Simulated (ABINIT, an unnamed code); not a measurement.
# Quasiparticle gap of KMgF3 (Pm-3m) in ABINIT, part 3 of 3

Aim: the G0W0 gap of KMgF3 (Pm-3m) on PBE, step by step.

ABINIT 10.8.3.22 (patched build); PBE and many-body steps on it, plane waves. Known limits of the many-body steps: not at the basis limit; coarse k mesh.

So far. Step 4 (Empty states on the mesh, 2×2×2 mesh, 55 bands): On this mesh the gap is 7.354 eV. Step 5 (Screening, 2×2×2 mesh, 51 bands, screening to 98 eV): Local fields lower ε∞ by 6 %. On a Γ-centred mesh this coarse the value itself is usually too large, while a short band sum pulls it down.

## 6. Self-energy, 2×2×2 mesh, 51 bands, screening to 98 eV

The self-energy is evaluated for the states that the input lists, and the levels follow from it, in one-shot runs by the linearised quasiparticle equation.

This step: G0W0 on PBE, plane waves, norm-conserving pseudopotentials.

run.abi

```
acell 3*1.0 Angstrom
rprim 
  3.985900000000 0.000000000000 0.000000000000
  0.000000000000 3.985900000000 0.000000000000
  0.000000000000 0.000000000000 3.985900000000
ntypat 3
znucl 19 12 9
natom 5
typat 1 2 3 3 3
xred 
  0.500000000000 0.500000000000 0.500000000000
  0.000000000000 0.000000000000 0.000000000000
  0.500000000000 0.000000000000 0.000000000000
  0.000000000000 0.500000000000 0.000000000000
  0.000000000000 0.000000000000 0.500000000000
pp_dirpath "pseudos"
pseudos "K.upf, Mg.upf, F.upf"
ecut 38
ngkpt 2 2 2
nshiftk 1
shiftk 0 0 0
kptopt 1
chksymbreak 0
istwfk *1
occopt 1
irdwfk 1
optdriver 4
nband 51
gwcalctyp 0
ecutsigx 38
symsigma 1
nkptgw 2
kptgw 
  0.5000000000 0.5000000000 0.5000000000
  0.0000000000 0.0000000000 0.0000000000
bdgw 
  18 23
  18 23
ecuteps 3.6
irdscr 1
ppmodel 1
indata_prefix "in"
outdata_prefix "out"
tmpdata_prefix "tmp"
```

Command:

```console
$ abinit run.abi > log
```

Numbers of over 12 decimals in the logs are rounded to 6 here.

Log:

```text
.Version 10.8.3.22 of ABINIT. v10.8.2 released Aug 2026.

 Symmetries : space group Pm -3 m (#221); Bravais cP (primitive cubic)
[... echo of the input left out ...]
== DATASET  1 ==================================================================
-   mpi_nproc: 1, omp_nthreads: -1 (-1 if OMP is not activated)

--- !DatasetInfo
iteration_state: {dtset: 1, }
dimensions: {natom: 5, nkpt: 4, mband: 51, nsppol: 1, nspinor: 1, nspden: 1, mpw: 4801, }
cutoff_energies: {ecut:  38.0, pawecutdg:  -1.0, }
electrons: {nelect:   4.00000000E+01, charge:   0.00000000E+00, occopt:   1.00000000E+00, tsmear:   1.00000000E-02, }

 SIGMA: Calculation of the GW corrections

 Based on a program developped by R.W. Godby, V. Olevano, G. Onida, and L. Reining.
 Incorporated in ABINIT by V. Olevano, G.-M. Rignanese, and M. Torrent.
.Using double precision arithmetic ; gwpc =  8

[... cell and pseudopotentials left out ...]
--------------------------------------------------------------------------------

 ==== K-mesh for the wavefunctions ====
 Number of points in the irreducible wedge :     4
[... list of points left out ...]
 Together with 48 symmetry operations and time-reversal symmetry
 yields     8 points in the full Brillouin Zone.

 ==== Q-mesh for screening function ====
 Number of points in the irreducible wedge :     4
[... list of points left out ...]
 Together with 48 symmetry operations and time-reversal symmetry
 yields     8 points in the full Brillouin Zone.

 vcoul_init : cutoff-mode = AUXILIARY_FUNCTION
 q-points for optical limit:   1
     1)      0.000010    0.000020    0.000030
 setmesh: FFT mesh size selected  =    45x   45x   45
          total number of points  =        91125

 Number of electrons calculated from density =   40.0000; Expected =   40.0000
 average of density, n =  0.093602
 r_s =    1.3663
 omega_plasma =   29.5119 [eV]

 === KS Band Gaps ===
  >>>> For spin  1
   Minimum direct gap =   7.6793 [eV], located at k-point      :   0.0000  0.0000  0.0000
   Fundamental gap    =   7.3534 [eV], Top of valence bands at :   0.5000  0.5000  0.5000
                                       Bottom of conduction at :   0.0000  0.0000  0.0000
 SIGMA fundamental parameters:
 PLASMON POLE MODEL  1
 number of plane-waves for SigmaX                 4801
 number of plane-waves for SigmaC and W            147
 number of plane-waves for wavefunctions          4801
 number of bands                                    51
 number of independent spin polarizations            1
 number of spinorial components                      1
 number of k-points in IBZ                           4
 number of q-points in IBZ                           4
 number of symmetry operations                      48
 number of k-points in BZ                            8
 number of q-points in BZ                            8
 number of frequencies for dSigma/dE                 9
 frequency step for dSigma/dE [eV]                0.25
 number of omega for Sigma on real axis              0
 max omega for Sigma on real axis  [eV]           0.00
 zcut for avoiding poles [eV]                     0.10

 EPSILON^-1 parameters (SCR file):
 dimension of the eps^-1 matrix on file            147
 dimension of the eps^-1 matrix used               147
 number of plane-waves for wavefunctions          4801
 number of bands                                    51
 number of q-points in IBZ                           4
 number of frequencies                               2
 number of real frequencies                          1
 number of imag frequencies                          1

 matrix elements of self-energy operator (all in [eV])

 Perturbative Calculation

--- !SelfEnergy_ee
iteration_state: {dtset: 1, }
kpoint     : [   0.500,    0.500,    0.500, ]
spin       : 1
KS_gap     :   10.483
QP_gap     :   15.393
Delta_QP_KS:    4.910
data: !SigmaeeData |
     Band     E0 <VxcDFT>   SigX SigC(E0)      Z dSigC/dE  Sig(E)    E-E0       E
       18   0.825 -22.989 -30.354   4.981   0.829  -0.207 -24.964  -1.975  -1.150
       19   0.825 -22.989 -30.354   4.981   0.829  -0.207 -24.964  -1.975  -1.150
       20   0.825 -22.989 -30.354   4.981   0.829  -0.207 -24.964  -1.975  -1.150
       21  11.308 -11.314  -5.632  -2.419   0.899  -0.112  -8.380   2.934  14.243
       22  11.308 -11.314  -5.632  -2.419   0.899  -0.112  -8.380   2.934  14.243
       23  11.308 -11.314  -5.632  -2.419   0.899  -0.112  -8.380   2.934  14.243

--- !SelfEnergy_ee
iteration_state: {dtset: 1, }
kpoint     : [   0.000,    0.000,    0.000, ]
spin       : 1
KS_gap     :    7.679
QP_gap     :   11.671
Delta_QP_KS:    3.992
data: !SigmaeeData |
     Band     E0 <VxcDFT>   SigX SigC(E0)      Z dSigC/dE  Sig(E)    E-E0       E
       18   0.499 -22.809 -30.112   4.884   0.830  -0.205 -24.817  -2.008  -1.508
       19   0.499 -22.809 -30.112   4.884   0.830  -0.205 -24.817  -2.008  -1.508
       20   0.499 -22.809 -30.112   4.884   0.830  -0.205 -24.817  -2.008  -1.508
       21   8.179 -10.716  -6.020  -2.491   0.900  -0.111  -8.732   1.984  10.163
       22  10.942 -10.106  -4.678  -2.395   0.902  -0.109  -7.371   2.735  13.677
       23  10.942 -10.106  -4.678  -2.395   0.902  -0.109  -7.371   2.735  13.677

== END DATASET(S) ==============================================================
================================================================================

 -outvars: echo values of variables after computation  --------
           etotal      0.0000000000E+00
            nband          51
             nkpt           4
          spgroup         221
 [... the other variables as echoed above ...]

 Calculation completed.
```

This step gave:

```
G0W0 gap on the points computed              : 11.31 eV
starting gap on the mesh                     : 7.354 eV
k of the valence top                         : 0.5, 0.5, 0.5
k of the conduction bottom                   : 0, 0, 0
Z at the valence top                         : 0.829
Z at the conduction bottom                   : 0.9
least direct G0W0 gap on the computed points : 11.67 eV
```

The gap on the mesh goes from 7.35 eV to 11.31 eV, a correction of +3.96 eV.

Limits: finite bands, cutoff and mesh; coarse k mesh. v1 is the top filled band, c1 the lowest empty one. The levels before and after the correction (eV, zero at the valence-band top of each column):

|  | conduction bottom | valence top |
| --- | --- | --- |
| Kohn-Sham | 7.35 | 0.00 |
| G0W0 | 11.31 | 0.00 |

|  | level | energy (eV) |
| --- | --- | --- |
| Kohn-Sham | (0.5 0.5 0.5) v3-v1 | 0.000 |
| Kohn-Sham | (0.5 0.5 0.5) c1-c3 | 10.483 |
| Kohn-Sham | Γ v3-v1 | -0.326 |
| Kohn-Sham | Γ c1 | 7.354 |
| Kohn-Sham | Γ c2-c3 | 10.117 |
| G0W0 | (0.5 0.5 0.5) v3-v1 | 0.000 |
| G0W0 | (0.5 0.5 0.5) c1-c3 | 15.393 |
| G0W0 | Γ v3-v1 | -0.358 |
| G0W0 | Γ c1 | 11.313 |
| G0W0 | Γ c2-c3 | 14.827 |

## 8. Outcome

```yaml
pbe_gap: 7.35 eV, indirect
g0w0_gap_on_the_mesh: 11.31 eV
gw_settings: 2×2×2 mesh, 51 bands, screening to 98 eV, Godby-Needs plasmon pole
known_limits: not at the basis limit; coarse k mesh
```

**Reading.** G0W0 moves the gap on the mesh from 7.35 eV to 11.31 eV (+3.96 eV), with Z of 0.83 and 0.90 at the edges. Local fields lower the RPA ε∞ on this mesh from 2.12 to 2.00; a Γ-centred mesh this coarse tends to raise both, most where the direct gap is narrow, while a short band sum lowers them. Only 2 of the mesh's irreducible points were corrected, so a valley elsewhere could overtake. Bands and cutoff are finite, so the gap is not at the basis limit. The miss can reach some tenths of an eV and take either sign; the mesh is an error of its own. In the G0W0 run levels were corrected at 2 k points alone, so a gap called «on the mesh» is the least over those, and an edge elsewhere would be missed. The 2×2×2 mesh is coarse for this cell, which bears on the long-range parts of exchange and screening. This is the ideal cubic cell; many perovskites, halides above all, are cubic only on average, and local tilts or off-centring can widen the gap.

[Paths, hosts, dates, memory and timing lines, banners, echoed tables and standing remarks are left out of the program output.]

[Logs are printed without paths, hosts, clocks, repeated set-up lines and the standing remarks that a program may print on its own settings, such as how far it seeks lower states.]

[Runs of the session that timed out or met a known fault of the program may be left out.]

[Hosts, paths, dates, database ids (printed as entryN), source tags and the programs' standing remarks are cut or masked in the printed files.]

[G0W0 gaps are taken among the corrected bands and points alone; a level outside them can change the order at an edge.]

[Where the unnamed code stands beside ABINIT at settings called matched, ABINIT's density can come from a denser mesh and the files from another edition; pairs whose starting gaps differed by over 0.03 eV were left out, so agreement reads better than it is.]
